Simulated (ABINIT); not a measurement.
# Excitons of MgH2 (P4_2/mnm): kernels and approximations, part 3 of 3

Aim: the absorption spectrum of MgH2 (P4_2/mnm) with electron-hole interaction, and what each part of the kernel does.

ABINIT 10.8.3; PBE and many-body steps on it, plane waves. Known limits of the many-body steps: not at the basis limit; coarse k mesh; bindings not settled in the k mesh.

So far. Step 12 (Empty states on the mesh, 6×6×8 mesh, 30 bands): On this mesh the gap is 3.790 eV.

## 13. Denser, shifted k mesh (6×6×8)

This step: Bethe-Salpeter equation on PBE with a scissors shift, plane waves, norm-conserving pseudopotentials.

run.abi reads:

```
acell 3*1.0 Angstrom
rprim 
  4.516800000000 0.000000000000 0.000000000000
  0.000000000000 4.516800000000 0.000000000000
  0.000000000000 0.000000000000 3.020500000000
ntypat 2
znucl 12 1
natom 6
typat 1 1 2 2 2 2
xred 
  0.000000000000 0.000000000000 0.000000000000
  0.500000000000 0.500000000000 0.500000000000
  0.306000000000 0.306000000000 0.000000000000
  0.194000000000 0.806000000000 0.500000000000
  0.694000000000 0.694000000000 0.000000000000
  0.806000000000 0.194000000000 0.500000000000
pp_dirpath "pseudos"
pseudos "Mg.upf, H.upf"
ecut 38
ngkpt 6 6 8
nshiftk 1
shiftk 0.11 0.21 0.31
kptopt 3
chksymbreak 0
istwfk *1
occopt 1
irdwfk 1
optdriver 99
bs_calctype 1
mbpt_sciss 1.973 eV
bs_loband 9
nband 18
bs_exchange_term 1
bs_coulomb_term 21
bs_coupling 0
bs_algorithm 2
bs_freq_mesh 0 13 0.1 eV
zcut 0.15 eV
ecuteps 3
ecutwfn 19
inclvkb 2
mdf_epsinf 3.98
irdden 1
bs_haydock_niter 300
bs_haydock_tol -0.02 0
indata_prefix "in"
outdata_prefix "out"
tmpdata_prefix "tmp"
```

On the command line:

```bash
OMP_NUM_THREADS=1 mpirun -n 8 abinit run.abi > log
```

Numbers of over 12 decimals in the logs are rounded to 6 here.

Output:

```text
.Version 10.8.3 of ABINIT. v10.8.2 released Aug 2026.

 Symmetries : space group P4_2/m n m (#136); Bravais tP (primitive tetrag.)
[... echo of the input left out ...]
== DATASET  1 ==================================================================
-   mpi_nproc: 8, omp_nthreads: 1 (-1 if OMP is not activated)

--- !DatasetInfo
iteration_state: {dtset: 1, }
dimensions: {natom: 6, nkpt: 288, mband: 18, nsppol: 1, nspinor: 1, nspden: 1, mpw: 1662, }
cutoff_energies: {ecut:  19.0, pawecutdg:  -1.0, }
[...]
0.1000   3.8961   0.0021   3.2263   0.0009   3.7181   0.0017
   0.2000   3.8983   0.0043   3.2273   0.0019   3.7198   0.0033
[...]
0.8000   3.9414   0.0176   3.2460   0.0076   3.7535   0.0137
   0.9000   3.9539   0.0200   3.2513   0.0085   3.7632   0.0155

== END DATASET(S) ==============================================================
================================================================================

 -outvars: echo values of variables after computation  --------
           etotal      0.0000000000E+00
            nband          18
             nkpt         288
          spgroup         136
 [... the other variables as echoed above ...]

 Calculation completed.
```

The job ended after 20 min (8 MPI ranks of Arm Neoverse N1, shared host; peak memory 7.2 GiB).

This step gave:

- direct gap of the transition levels: 6.582 eV
- transitions in the window: 6912
- Coulomb term of one mesh cell: 0.3941 eV

## 14. Negative scissors

run.abi: that of step 13 with these lines changed.

```diff
@@ -19,6 +19,6 @@
 ecut 38
-ngkpt 6 6 8
+ngkpt 4 4 4
 nshiftk 1
-shiftk 0.11 0.21 0.31
-kptopt 3
+shiftk 0 0 0
+kptopt 1
 chksymbreak 0
@@ -29,18 +29,15 @@
 bs_calctype 1
-mbpt_sciss 1.973 eV
-bs_loband 9
-nband 18
+mbpt_sciss -3.0 eV
+bs_loband 10
+nband 15
 bs_exchange_term 1
-bs_coulomb_term 21
+bs_coulomb_term 11
 bs_coupling 0
-bs_algorithm 2
-bs_freq_mesh 0 13 0.1 eV
+bs_algorithm 1
+bs_freq_mesh 0 5 0.05 eV
 zcut 0.15 eV
-ecuteps 3
+ecuteps 4
 ecutwfn 19
 inclvkb 2
-mdf_epsinf 3.98
-irdden 1
-bs_haydock_niter 300
-bs_haydock_tol -0.02 0
+irdscr 1
 indata_prefix "in"
```

Output:

```text
.Version 10.8.3 of ABINIT. v10.8.2 released Aug 2026.

 Symmetries : space group P4_2/m n m (#136); Bravais tP (primitive tetrag.)
[... echo of the input left out ...]
== DATASET  1 ==================================================================
-   mpi_nproc: 8, omp_nthreads: 1 (-1 if OMP is not activated)

--- !DatasetInfo
iteration_state: {dtset: 1, }
dimensions: {natom: 6, nkpt: 18, mband: 15, nsppol: 1, nspinor: 1, nspden: 1, mpw: 1663, }
cutoff_energies: {ecut:  19.0, pawecutdg:  -1.0, }
electrons: {nelect:   2.40000000E+01, charge:   0.00000000E+00, occopt:   1.00000000E+00, tsmear:   1.00000000E-02, }

 Exciton: Calculation of dielectric properties by solving the Bethe-Salpeter equation
 in frequency domain and reciprocal space on a transitions basis set.
 Based on a program developed by L. Reining, V. Olevano, F. Sottile,
 S. Albrecht, and G. Onida. Incorporated in ABINIT by M. Giantomassi.

.Using double precision arithmetic ; gwpc =  8

[... cell and pseudopotentials left out ...]
--------------------------------------------------------------------------------

 ==== K-mesh for the wavefunctions ====
 Number of points in the irreducible wedge :    18
[... list of points left out ...]
 Together with 16 symmetry operations and time-reversal symmetry
 yields    64 points in the full Brillouin Zone.

 ==== Q-mesh for the screening function ====
 Number of points in the irreducible wedge :    18
[... list of points left out ...]
 Together with 16 symmetry operations and time-reversal symmetry
 yields    64 points in the full Brillouin Zone.

 vcoul_init : cutoff-mode = AUXILIARY_FUNCTION
 q-points for optical limit:   1
     1)      0.000010    0.000020    0.000030
 setmesh: FFT mesh size selected  =    30x   30x   20
[...]
average of density, n =  0.057499
 r_s =    1.6072
 omega_plasma =   23.1306 [eV]

. Writing resonant excitonic Hamiltonian on file out_BSR; file size=   0.00 [Gb].
 Direct diagonalization of the resonant excitonic Hamiltonian, Matrix size= 576
. Using LAPACK sequential version.
 Excitonic eigenvalues in eV up to n=   32
   0.95574   0.99005   1.02745   1.03507   1.05616   1.07129   1.08814   1.09516
   1.15228   1.15620   1.15871   1.16192   1.22263   1.23315   1.23580   1.24165
   1.43052   1.44372   1.56151   1.56378   1.57054   1.57366   1.57802   1.58313
   1.58403   1.59052   1.59313   1.59607   1.59751   1.61029   1.61749   1.62059

 First excitonic eigenvalue=    0.96 [eV]
 Last  excitonic eigenvalue=   11.28 [eV]

 GW  direct gap       1.67  0.00 [eV]
 EXC direct gap       0.96  0.00 [eV]
 EXC binding energy   0.71  0.00 [eV]

 Excitonic eigenvalues up to the GW energy gap [eV]
  1 (  0.96  0.00)
  2 (  0.99  0.00)
  3 (  1.03  0.00)
[...]
34 (  1.63  0.00)
 35 (  1.64  0.00)

 Macroscopic dielectric function:
 omega [eV] <KS_RPA_nlf>  <GW_RPA_nlf>  <BSE>
   0.0000   3.2973   0.0000   5.5281   0.0000   8.4495   0.0000
   0.0500   3.2974   0.0009   5.5295   0.0086   8.4565   0.0446
   0.1000   3.2979   0.0018   5.5338   0.0172   8.4776   0.0900
[...]
0.4000   3.3071   0.0074   5.6205   0.0726   8.9378   0.4399
   0.4500   3.3097   0.0083   5.6459   0.0830   9.0829   0.5274

 Writing KS-RPA macroscopic dielectric function without local fields to file: out_RPA_NLF_MDF
 Writing GW-RPA macroscopic dielectric function without local fields to file: out_GW_NLF_MDF
 Writing EXC Macroscopic dielectric function to file: out_EXC_MDF

== END DATASET(S) ==============================================================
================================================================================

 -outvars: echo values of variables after computation  --------
           etotal      0.0000000000E+00
            nband          15
             nkpt          18
          spgroup         136
 [... the other variables as echoed above ...]

 Calculation completed.
```

Run time: 16 s. Hardware: 8 MPI ranks; peak memory 0.9 GiB; 1.9 min of CPU time.

The run ended normally, though the input holds a fault or crude settings.

The fault put into this input: negative scissors.

## 15. The runs together

Times are wall times on 8 MPI ranks of Arm Neoverse N1, shared host, good to a factor of about two.

```
                           run   mesh  transitions  broadening (eV)  direct gap (eV)  lowest state (eV)  binding (eV)  mesh cell's term (eV)  tallest peak (eV)  height     time
                      excitons  4×4×4         1536             0.15            6.638              5.919         0.719                  0.708               6.80    24.9     90 s
    triplet (no exchange term)  4×4×4         1024             0.15            6.638              5.836         0.802                  0.708                  -       -     40 s
           beyond Tamm-Dancoff  4×4×4         1024             0.15            6.638              5.920         0.718                  0.708               6.90    23.0  2.2 min
               model screening  4×4×4         1536             0.15            6.638                  -             -                  0.651               7.00    25.8     65 s
denser, shifted k mesh (4×4×6)  4×4×6         2304             0.15            6.698                  -             -                  0.568               6.90    17.1  2.3 min
denser, shifted k mesh (6×6×8)  6×6×8         6912             0.15            6.582                  -             -                  0.394               6.50    17.1   20 min
```

## 16. Outcome

```yaml
excitons: lowest state 5.919 eV (not settled in the k mesh)
triplet_no_exchange_term: lowest state 5.836 eV (not settled in the k mesh)
beyond_tamm_dancoff: lowest state 5.920 eV (not settled in the k mesh)
model_screening: tallest peak 7.0 eV
denser_shifted_k_mesh_4x4x6: tallest peak 6.9 eV
denser_shifted_k_mesh_6x6x8: tallest peak 6.5 eV
```

What this shows: On the 4×4×4 mesh the lowest exciton lies at 5.919 eV, 0.719 eV below the direct gap; one cell of the mesh carries a screened Coulomb term of 0.71 eV by a cubic estimate, rough for this lattice, so this binding is not shown settled. Triplet (no exchange term), against «excitons (4×4×4)»: the lowest state moves by −0.083 eV (keys changed: nband, bs_exchange_term and bs_freq_mesh). Triplets are dark. Beyond Tamm-Dancoff, against «excitons (4×4×4)»: the lowest state stays within 0.01 eV (keys changed: nband, bs_coupling and bs_freq_mesh). Model screening, against «excitons (4×4×4)»: the tallest peak goes from 6.80 eV to 7.00 eV (keys changed: bs_coulomb_term, bs_algorithm, irdscr, mdf_epsinf, irdden, bs_haydock_niter and bs_haydock_tol). Denser, shifted k mesh (4×4×6), against «model screening (4×4×4)»: the tallest peak goes from 7.00 eV to 6.90 eV (keys changed: ngkpt, shiftk, kptopt and ecuteps). Denser, shifted k mesh (6×6×8), against «denser, shifted k mesh (4×4×6)»: the tallest peak goes from 6.90 eV to 6.50 eV (keys changed: ngkpt). For «beyond Tamm-Dancoff» the program prints the energy to 0.01 eV alone, so further digits and smaller shifts mean nothing. A rigid shift treats all transitions alike. In the G0W0 table the openings from the upper filled bands to the empty bands at the same k run from +1.62 to +2.14 eV (median +2.01), where the shift is +1.97 eV, so peaks stand off by such differences. Lines within a few meV of each other can be one level split by numerical noise, or distinct levels. Screening is static and electronic alone, and only transitions inside the band window count. The 4×4×4 mesh is coarse for this cell, which bears on the long-range parts of exchange and screening.

[Paths, hosts, dates, memory and timing lines, banners, echoed tables and standing remarks are left out of the program output.]

[Logs are printed without paths, hosts, clocks, repeated set-up lines and the standing remarks that a program may print on its own settings, such as how far it seeks lower states.]

[Runs of the session that timed out or met a known fault of the program may be left out.]

[Hosts, paths, dates, database ids (printed as entryN), source tags and the programs' standing remarks are cut or masked in the printed files.]

[G0W0 gaps are taken among the corrected bands and points alone; a level outside them can change the order at an edge.]

[Where the unnamed code stands beside ABINIT at settings called matched, ABINIT's density can come from a denser mesh and the files from another edition; pairs whose starting gaps differed by over 0.03 eV were left out, so agreement reads better than it is.]
